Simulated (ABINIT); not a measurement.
# A GW chain in ABINIT: WO3 (Pm-3m), part 2 of 3

Wanted: ground state, empty states, screening and self-energy for WO3 (Pm-3m).

ABINIT 10.8.3; PBEsol and many-body steps on it, plane waves. Known limits of the many-body steps: not at the basis limit; no spin-orbit coupling; coarse k mesh.

So far. Step 2 (Ground state): The gap is indirect, with the least direct gap 1.05 eV higher.

**3. Bands along the symmetry lines**

Level of this step: DFT, PBEsol, plane waves, norm-conserving pseudopotentials (ABINIT).

The cheap functional maps the bands first; the places of the edges decide which points the dearer methods must see.

Contents of run.abi:

```
acell 3*1.0 Angstrom
rprim 
  3.806204750000 0.000000000000 0.000000000000
  0.000000000000 3.806204750000 0.000000000000
  0.000000000000 0.000000000000 3.806204750000
ntypat 2
znucl 74 8
natom 4
typat 1 2 2 2
xred 
  0.000000000000 0.000000000000 0.000000000000
  0.000000000000 0.000000000000 0.500000000000
  0.000000000000 0.500000000000 0.000000000000
  0.500000000000 0.000000000000 0.000000000000
pp_dirpath "pseudos"
pseudos "W.upf, O.upf"
ecut 36
iscf -2
irdden 1
kptopt 0
nkpt 50
kpt 
  0.00000000 0.00000000 0.00000000
  0.00000000 0.06250000 0.00000000
  0.00000000 0.12500000 0.00000000
  0.00000000 0.18750000 0.00000000
  0.00000000 0.25000000 0.00000000
  0.00000000 0.31250000 0.00000000
  0.00000000 0.37500000 0.00000000
  0.00000000 0.43750000 0.00000000
  0.00000000 0.50000000 0.00000000
  0.06250000 0.50000000 0.00000000
  0.12500000 0.50000000 0.00000000
  0.18750000 0.50000000 0.00000000
  0.25000000 0.50000000 0.00000000
  0.31250000 0.50000000 0.00000000
  0.37500000 0.50000000 0.00000000
  0.43750000 0.50000000 0.00000000
  0.50000000 0.50000000 0.00000000
  0.43750000 0.43750000 0.00000000
  0.37500000 0.37500000 0.00000000
  0.31250000 0.31250000 0.00000000
  0.25000000 0.25000000 0.00000000
  0.18750000 0.18750000 0.00000000
  0.12500000 0.12500000 0.00000000
  0.06250000 0.06250000 0.00000000
  0.00000000 0.00000000 0.00000000
  0.06250000 0.06250000 0.06250000
  0.12500000 0.12500000 0.12500000
  0.18750000 0.18750000 0.18750000
  0.25000000 0.25000000 0.25000000
  0.31250000 0.31250000 0.31250000
  0.37500000 0.37500000 0.37500000
  0.43750000 0.43750000 0.43750000
  0.50000000 0.50000000 0.50000000
  0.43750000 0.50000000 0.43750000
  0.37500000 0.50000000 0.37500000
  0.31250000 0.50000000 0.31250000
  0.25000000 0.50000000 0.25000000
  0.18750000 0.50000000 0.18750000
  0.12500000 0.50000000 0.12500000
  0.06250000 0.50000000 0.06250000
  0.00000000 0.50000000 0.00000000
  0.50000000 0.50000000 0.50000000
  0.50000000 0.50000000 0.43750000
  0.50000000 0.50000000 0.37500000
  0.50000000 0.50000000 0.31250000
  0.50000000 0.50000000 0.25000000
  0.50000000 0.50000000 0.18750000
  0.50000000 0.50000000 0.12500000
  0.50000000 0.50000000 0.06250000
  0.50000000 0.50000000 0.00000000
istwfk *1
nband 27
nbdbuf 6
tolwfr 1e-07
nstep 50
prtwf 0
prtvol 0
indata_prefix "in"
outdata_prefix "out"
tmpdata_prefix "tmp"
```

The run is started by

```bash
$ OMP_NUM_THREADS=1 mpirun -n 4 abinit run.abi > log
```

Numbers of over 12 decimals in the logs are rounded to 6 here.

Output:

```text
.Version 10.8.3 of ABINIT. v10.8.2 released Aug 2026.

 Symmetries : space group Pm -3 m (#221); Bravais cP (primitive cubic)
[... echo of the input left out ...]
== DATASET  1 ==================================================================
-   mpi_nproc: 4, omp_nthreads: 1 (-1 if OMP is not activated)

--- !DatasetInfo
iteration_state: {dtset: 1, }
dimensions: {natom: 4, nkpt: 50, mband: 27, nsppol: 1, nspinor: 1, nspden: 1, mpw: 3887, }
cutoff_energies: {ecut:  36.0, pawecutdg:  -1.0, }
electrons: {nelect:   3.20000000E+01, charge:   0.00000000E+00, occopt:   1.00000000E+00, tsmear:   1.00000000E-02, }

 Real(R)+Recip(G) space primitive vectors, cartesian coordinates (Bohr,Bohr^-1):
 R(1)=  7.1926846  0.0000000  0.0000000  G(1)=  0.1390301  0.0000000  0.0000000
 R(2)=  0.0000000  7.1926846  0.0000000  G(2)=  0.0000000  0.1390301  0.0000000
 R(3)=  0.0000000  0.0000000  7.1926846  G(3)=  0.0000000  0.0000000  0.1390301
 Unit cell volume ucvol=  3.7211146E+02 bohr^3
 Angles (23,13,12)=  9.00000000E+01  9.00000000E+01  9.00000000E+01 degrees

 getcut: wavevector=  0.0000  0.0000  0.0000  ngfft=  40  40  40
         ecut(hartree)=     36.000   => boxcut(ratio)=   2.05898

--- Pseudopotential description ------------------------------------------------
- W Generated using ONCVPSP code by D. R. Hamann
- 74.00000  14.00000  180301                  znucl, zion, pspdat
12 -116133 3 -1 1396                          pspcod,pspxc,lmax,lloc,mmax
     nproj     2     2     2     2
  pspatm : epsatm=   11.51367016
         --- l  ekb(1:nproj) -->
             0   13.027742    1.852033
             1    9.109631    1.414397
             2    4.487527    0.514612
[...]
pspatm: atomic psp has been read  and splines computed

- O Generated using ONCVPSP code by D. R. Hamann
-  8.00000   6.00000  180301                  znucl, zion, pspdat
12 -116133 2 -1 936                           pspcod,pspxc,lmax,lloc,mmax
     nproj     2     2     1     0
  pspatm : epsatm=    6.22910120
         --- l  ekb(1:nproj) -->
[...]
2   -1.335834
 pspatm: atomic psp has been read  and splines computed

--------------------------------------------------------------------------------

================================================================================
 prteigrs : about to open file out_EIG
 Non-SCF case, kpt    1 (  0.00000  0.00000  0.00000), residuals and eigenvalues=
  6.11E-08  2.63E-08  4.28E-08  8.66E-08  9.71E-08  1.81E-08  8.87E-08  1.16E-08
  1.92E-08  6.79E-08  2.34E-08  2.80E-08  4.19E-08  7.36E-08  4.64E-08  5.00E-08
  1.78E-08  6.32E-08  6.19E-08  4.82E-08  6.60E-08  6.10E-08  8.21E-07  1.96E-08
[...]
-2.6116E+00 -1.2957E+00 -1.2957E+00 -1.2957E+00 -5.3639E-01 -5.0646E-01
 -5.0646E-01  2.2073E-02  2.2073E-02  2.2073E-02  9.3558E-02  9.3558E-02
[...]
Non-SCF case, kpt    3 (  0.00000  0.12500  0.00000), residuals and eigenvalues=
[...]
Non-SCF case, kpt   49 (  0.50000  0.50000  0.06250), residuals and eigenvalues=
[...]
Non-SCF case, kpt   50 (  0.50000  0.50000  0.00000), residuals and eigenvalues=
[...]
5.4090E-02  6.6431E-02  6.6431E-02  1.3636E-01  2.8818E-01  2.8818E-01
  3.3845E-01  3.9715E-01  5.3211E-01  5.9035E-01  5.9035E-01  5.9741E-01
[...]
--- !ResultsGS
iteration_state: {dtset: 1, }
comment   : Summary of ground state results
lattice_vectors:
- [  7.1926846,   0.0000000,   0.0000000, ]
- [  0.0000000,   7.1926846,   0.0000000, ]
- [  0.0000000,   0.0000000,   7.1926846, ]
lattice_lengths: [   7.19268,    7.19268,    7.19268, ]
lattice_angles: [ 90.000,  90.000,  90.000, ] # degrees, (23, 13, 12)
lattice_volume:   3.7211146E+02
convergence: {deltae:  0.000E+00, res2:  0.000E+00, residm:  9.973E-08, diffor:  0.000E+00, }
etotal    :  -1.25361298E+02
entropy   :   0.00000000E+00
fermie    :   1.36784901E-01
cartesian_stress_tensor: null
pressure_GPa: null
xred      :
- [  0.0000E+00,   0.0000E+00,   0.0000E+00,  W]
- [  0.0000E+00,   0.0000E+00,   5.0000E-01,  O]
- [  0.0000E+00,   5.0000E-01,   0.0000E+00,  O]
- [  5.0000E-01,   0.0000E+00,   0.0000E+00,  O]
cartesian_forces: null
force_length_stats: {min: null, max: null, mean: null, }

 Integrated electronic density in atomic spheres:
 ------------------------------------------------
 Atom  Sphere_radius  Integrated_density
[...]
================================================================================

 ----iterations are completed or convergence reached----

 Mean square residual over all n,k,spin=   46.462E-09; max=  99.735E-09
 reduced coordinates (array xred) for    4 atoms
[...]
cartesian coordinates (angstrom) at end:
    1      0.000000     0.000000     0.000000
    2      0.000000     0.000000     1.903102
    3      0.000000     1.903102     0.000000
    4      1.903102     0.000000     0.000000
 length scales=  1.889726125908  1.889726125908  1.889726125908 bohr
              =  1.000000000000  1.000000000000  1.000000000000 angstroms
 prteigrs : about to open file out_EIG
 Eigenvalues (hartree) for nkpt=  50  k points:
 kpt#   1, nband= 27, wtk=  1.00000, kpt=  0.0000  0.0000  0.0000 (reduced coord)
[...]
kpt#   2, nband= 27, wtk=  1.00000, kpt=  0.0000  0.0625  0.0000 (reduced coord)
[...]
kpt#   3, nband= 27, wtk=  1.00000, kpt=  0.0000  0.1250  0.0000 (reduced coord)
[...]
kpt#  49, nband= 27, wtk=  1.00000, kpt=  0.5000  0.5000  0.0625 (reduced coord)
[...]
0.67304    0.69716    0.73958
 kpt#  50, nband= 27, wtk=  1.00000, kpt=  0.5000  0.5000  0.0000 (reduced coord)
[...]
-0.11553   -0.06555    0.00761    0.00761    0.05409    0.06643    0.06643    0.13636
   0.28818    0.28818    0.33845    0.39715    0.53211    0.59035    0.59035    0.59741
   0.67193    0.70101    0.73686

== END DATASET(S) ==============================================================
================================================================================

 -outvars: echo values of variables after computation  --------
            nband          27
             nkpt          50
          spgroup         221
 [... the other variables as echoed above ...]

 Calculation completed.
```

Run time: 25 s. Hardware: 4 MPI ranks of Arm Neoverse V1, shared host; peak memory 0.32 GiB; 98 s of CPU time.

Numbers from this step:

```yaml
gap: 0.5856 eV
k_of_the_valence_top: 0.5, 0.5, 0.5
k_of_the_conduction_bottom: 0, 0, 0
least_direct_gap: 1.637 eV
```

The gap is 0.586 eV, as in the run before at this level.

The electronic bands at the labelled points (eV, zero at the top of the highest filled band):

```
    point  band 13  band 14  band 15  band 16  band 17  band 18  band 19  band 20
        Γ    -1.18    -1.05    -1.05    -1.05     0.59     0.59     0.59     5.62
  halfway    -2.07    -1.33    -1.08    -1.08     0.61     2.60     2.60     5.63
        X    -2.46    -1.47    -1.07    -1.07     0.64     4.10     4.10     5.63
  halfway    -2.05    -1.99    -1.67    -0.58     2.63     4.11     4.63     6.78
        M    -2.25    -1.91    -1.91    -0.01     4.12     4.12     5.49     7.08
  halfway    -1.94    -1.75    -1.69    -0.75     2.53     2.70     3.47     6.59
        Γ    -1.18    -1.05    -1.05    -1.05     0.59     0.59     0.59     5.62
  halfway    -3.98    -0.91    -0.91    -0.62     3.30     3.58     3.58     9.21
        R    -5.41     0.00     0.00     0.00     5.51     5.51     5.51     9.14
  halfway    -3.97    -0.81    -0.79    -0.47     3.50     4.57     4.72     9.28
        X    -2.46    -1.47    -1.07    -1.07     0.64     4.10     4.10     5.63
jump to R    -5.41     0.00     0.00     0.00     5.51     5.51     5.51     9.14
  halfway    -4.74    -0.62    -0.62    -0.01     4.66     4.66     5.50     9.84
        M    -2.25    -1.91    -1.91    -0.01     4.12     4.12     5.49     7.08
```

**4. Empty states on the mesh, 4×4×4 mesh, 213 bands**

The sums over transitions need many empty states on a uniform mesh; this step solves for them.

Contents of run.abi:

```
acell 3*1.0 Angstrom
rprim 
  3.806204750000 0.000000000000 0.000000000000
  0.000000000000 3.806204750000 0.000000000000
  0.000000000000 0.000000000000 3.806204750000
ntypat 2
znucl 74 8
natom 4
typat 1 2 2 2
xred 
  0.000000000000 0.000000000000 0.000000000000
  0.000000000000 0.000000000000 0.500000000000
  0.000000000000 0.500000000000 0.000000000000
  0.500000000000 0.000000000000 0.000000000000
pp_dirpath "pseudos"
pseudos "W.upf, O.upf"
ecut 36
ngkpt 4 4 4
nshiftk 1
shiftk 0 0 0
kptopt 1
chksymbreak 0
irdden 1
istwfk *1
nband 213
prtvol 0
optdriver 6
gwr_task "HDIAGO"
paral_kgb 0
occopt 1
indata_prefix "in"
outdata_prefix "out"
tmpdata_prefix "tmp"
```

Output:

```text
[banner, memory and clock lines left out]
.Version 10.8.3 of ABINIT. v10.8.2 released Aug 2026.

 Symmetries : space group Pm -3 m (#221); Bravais cP (primitive cubic)
[... echo of the input left out ...]
== DATASET  1 ==================================================================
-   mpi_nproc: 4, omp_nthreads: 1 (-1 if OMP is not activated)

--- !DatasetInfo
iteration_state: {dtset: 1, }
dimensions: {natom: 4, nkpt: 10, mband: 213, nsppol: 1, nspinor: 1, nspden: 1, mpw: 3887, }
cutoff_energies: {ecut:  36.0, pawecutdg:  -1.0, }
electrons: {nelect:   3.20000000E+01, charge:   0.00000000E+00, occopt:   1.00000000E+00, tsmear:   1.00000000E-02, }

.Using double precision arithmetic; gwpc =  8

- Reading GS density from: in_DEN

--- Pseudopotential description ------------------------------------------------
- W Generated using ONCVPSP code by D. R. Hamann
- 74.00000  14.00000  180301                  znucl, zion, pspdat
12 -116133 3 -1 1396                          pspcod,pspxc,lmax,lloc,mmax
     nproj     2     2     2     2
  pspatm : epsatm=   11.51367016
         --- l  ekb(1:nproj) -->
             0   13.027742    1.852033
             1    9.109631    1.414397
             2    4.487527    0.514612
             3   47.292176    0.887489
 pspatm: atomic psp has been read  and splines computed

- O Generated using ONCVPSP code by D. R. Hamann
-  8.00000   6.00000  180301                  znucl, zion, pspdat
12 -116133 2 -1 936                           pspcod,pspxc,lmax,lloc,mmax
     nproj     2     2     1     0
  pspatm : epsatm=    6.22910120
         --- l  ekb(1:nproj) -->
             0    6.050032    0.820363
             1   -4.739617   -1.153841
             2   -1.335834
 pspatm: atomic psp has been read  and splines computed

   9.66431160E+02                                ecore*ucvol(ha*bohr**3)

 Total charge density [el/Bohr^3]
)     Maximum=    9.3318E-01  at reduced coord.    0.5000    0.9500    0.9500
)     Minimum=    3.0287E-04  at reduced coord.    0.5000    0.5000    0.5000
   Integrated=    3.2000E+01

 === KS gaps after direct diagonalization ===
 Indirect band gap semiconductor
 Fundamental gap:     0.585 (eV)
   VBM:     3.722 (eV) at k: [ 5.0000E-01,  5.0000E-01,  5.0000E-01]
   CBM:     4.307 (eV) at k: [ 0.0000E+00,  0.0000E+00,  0.0000E+00]
 Direct gap:         1.637 (eV) at k: [ 0.0000E+00,  0.0000E+00,  0.0000E+00]

== END DATASET(S) ==============================================================

 -outvars: echo values of variables after computation  --------
           etotal      0.0000000000E+00
            nband         213
             nkpt          10
          spgroup         221
 [... the other variables as echoed above ...]

 Calculation completed.
```

It took 2.2 min on 4 MPI ranks; peak memory 3.4 GiB.

This step gave:

```yaml
gap: 0.5854 eV
k_of_the_valence_top: 0.5, 0.5, 0.5
k_of_the_conduction_bottom: 0, 0, 0
least_direct_gap: 1.637 eV
k_points_computed: 10
lowest_point_of_the_top_converged_band_above_the_valence_top: 121.7500 eV
```

On this mesh the gap is 0.585 eV.

**5. Screening, 4×4×4 mesh, 205 bands, screening to 179.6 eV**

The RPA dielectric matrix is built and inverted for each q.

This step: RPA screening on PBEsol, plane waves, norm-conserving pseudopotentials.

run.abi, as its differences from that of step 4:

```diff
@@ -22,10 +22,11 @@
 chksymbreak 0
-irdden 1
 istwfk *1
-nband 213
-prtvol 0
-optdriver 6
-gwr_task "HDIAGO"
-paral_kgb 0
 occopt 1
+irdwfk 1
+optdriver 3
+nband 205
+ecuteps 6.6
+inclvkb 2
+awtr 1
+symchi 1
 indata_prefix "in"
```

Output:

```text
.Version 10.8.3 of ABINIT. v10.8.2 released Aug 2026.

 Symmetries : space group Pm -3 m (#221); Bravais cP (primitive cubic)
[... echo of the input left out ...]
== DATASET  1 ==================================================================
-   mpi_nproc: 4, omp_nthreads: 1 (-1 if OMP is not activated)

--- !DatasetInfo
iteration_state: {dtset: 1, }
dimensions: {natom: 4, nkpt: 10, mband: 205, nsppol: 1, nspinor: 1, nspden: 1, mpw: 3887, }
cutoff_energies: {ecut:  36.0, pawecutdg:  -1.0, }
electrons: {nelect:   3.20000000E+01, charge:   0.00000000E+00, occopt:   1.00000000E+00, tsmear:   1.00000000E-02, }

 SCREENING: Calculation of the susceptibility and dielectric matrices

 Based on a program developped by R.W. Godby, V. Olevano, G. Onida, and L. Reining.
 Incorporated in ABINIT by V. Olevano, G.-M. Rignanese, and M. Torrent.
.Using double precision arithmetic ; gwpc =  8

[... cell and pseudopotentials left out ...]
--------------------------------------------------------------------------------

 ==== K-mesh for the wavefunctions ====
 Number of points in the irreducible wedge :    10
[... list of points left out ...]
 Together with 48 symmetry operations and time-reversal symmetry
 yields    64 points in the full Brillouin Zone.

 ==== Q-mesh for the screening function ====
 Number of points in the irreducible wedge :    10
[... list of points left out ...]
 Together with 48 symmetry operations and time-reversal symmetry
 yields    64 points in the full Brillouin Zone.

 setmesh: FFT mesh size selected  =    27x   27x   27
          total number of points  =        19683

 vcoul_init : cutoff-mode = AUXILIARY_FUNCTION
 q-points for optical limit:   1
     1)      0.000010    0.000020    0.000030

- screening: taking advantage of time-reversal symmetry
- Maximum band index for partially occupied states nbvw = 16
- Remaining bands to be divided among processors   nbcw = 189
- Number of bands treated by each node ~47

 Number of electrons calculated from density =   32.0000; Expected =   32.0000
 average of density, n =  0.085996
 r_s =    1.4054
 omega_plasma =   28.2875 [eV]

 calculating chi0 at frequencies [eV] :
  1    0.000000E+00    0.000000E+00
  2    0.000000E+00    2.828747E+01

--------------------------------------------------------------------------------
  q-point number  1        q = ( 0.000000, 0.000000, 0.000000) [r.l.u.]
--------------------------------------------------------------------------------
[... chi0 elements left out ...]
 For q-point:  0.000010 0.000020 0.000030
  dielectric constant =  15.7234
  dielectric constant without local fields =  16.4297

  Average fulfillment of the sum rule on Im[epsilon] for q-point    1 :     83.89  [%]
[... wings left out ...]
  q-point number  2        q = ( 0.250000, 0.000000, 0.000000) [r.l.u.]
--------------------------------------------------------------------------------
[... chi0 elements left out ...]
  Average fulfillment of the sum rule on Im[epsilon] for q-point    2 :     92.21  [%]

 [... 8 further q-points ...]
```

Elapsed: 2.2 min, on 4 MPI ranks; peak memory 1.4 GiB.

Numbers from this step:

```yaml
eps_infinity_with_local_fields_on_this_mesh_along_the_program_s_q_direction: 15.72
the_same_without_local_fields: 16.43
plasma_frequency: 28.29 eV
plane_waves_in_the_screening_matrix: 305
```

Local fields lower ε∞ by 4 %. On a Γ-centred mesh this coarse the value itself is usually too large, while a short band sum pulls it down.

[end of part 2 of 3]

[Paths, hosts, dates, memory and timing lines, banners, echoed tables and standing remarks are left out of the program output.]

[Logs are printed without paths, hosts, clocks, repeated set-up lines and the standing remarks that a program may print on its own settings, such as how far it seeks lower states.]

[Runs of the session that timed out or met a known fault of the program may be left out.]

[Hosts, paths, dates, database ids (printed as entryN), source tags and the programs' standing remarks are cut or masked in the printed files.]

[G0W0 gaps are taken among the corrected bands and points alone; a level outside them can change the order at an edge.]

[Where the unnamed code stands beside ABINIT at settings called matched, ABINIT's density can come from a denser mesh and the files from another edition; pairs whose starting gaps differed by over 0.03 eV were left out, so agreement reads better than it is.]
